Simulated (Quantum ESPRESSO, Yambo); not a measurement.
Two runs on BaO2 (Cmmm).

The structure is orthorhombic, space group Cmmm (No. 65). Conventional cell: a = 3.875 Å, b = 7.921 Å, c = 3.664 Å, α = 90.00°, β = 90.00°, γ = 90.00°. Nearest to Ba lie 8 O at 2.77 Å. Nearest to O lie 1 O at 1.52 Å and 4 Ba at 2.77 Å. Farther neighbours and most contacts between anions are not listed.

```
Ba O
1.0
     1.93770   -3.96047    0.00000
     1.93770    3.96047    0.00000
     0.00000    0.00000    3.66374
Ba O
1 2
Direct
  0.00000 0.00000 0.00000
  0.40385 0.59615 0.50000
  0.59615 0.40385 0.50000
```

The cell and positions are those that the Materials Project relaxed with its own functionals (PBE, PBE+U or r2SCAN), kept fixed. Spin-orbit coupling is left out unless a run names it.

The first (Yambo, G0W0 on LDA, norm-conserving files, 4×4×4 mesh, 79 bands, screening to 115.6 eV, Godby-Needs plasmon pole) moved the gap on the mesh from 2.21 eV to 4.03 eV.

**Question.** What gap does the second give (Yambo, one-shot COHSEX on LDA, norm-conserving files, 4×4×4 mesh, 79 bands, screening to 115.6 eV, static)?

5.10 eV, that is +1.07 eV from the first. The static limit lacks the factor Z and usually overshoots.

In the one-shot COHSEX run levels were corrected at 2 k points alone, so a gap called «on the mesh» is the least over those, and an edge elsewhere would be missed.

The 4×4×4 mesh is coarse for this cell, which bears on the long-range parts of exchange and screening.

Measured cost of this study's runs, whether or not they are used above (LDA, BaO2, 3 atoms, cutoff 72 Ry), all on 4 MPI ranks of Arm Neoverse V2, shared host:

| program | run | k-mesh | bands | wall time |
| --- | --- | --- | --- | --- |
| Quantum ESPRESSO's pw.x | SCF | 6×6×6 | – | 11 s |
| Quantum ESPRESSO's pw.x | states at fixed density | 4×4×4 | 178 | 33 s |

Each time is that of one step. Some steps read the files of earlier runs, which need not all be listed here.

[Paths, hosts, dates, memory and timing lines, banners, echoed tables and standing remarks are left out of the program output.]

[Logs are printed without paths, hosts, clocks, repeated set-up lines and the standing remarks that a program may print on its own settings, such as how far it seeks lower states.]

[Runs of the session that timed out or met a known fault of the program may be left out.]

[Hosts, paths, dates, database ids (printed as entryN), source tags and the programs' standing remarks are cut or masked in the printed files.]

[This study's Quantum ESPRESSO runs used version 7.5.]
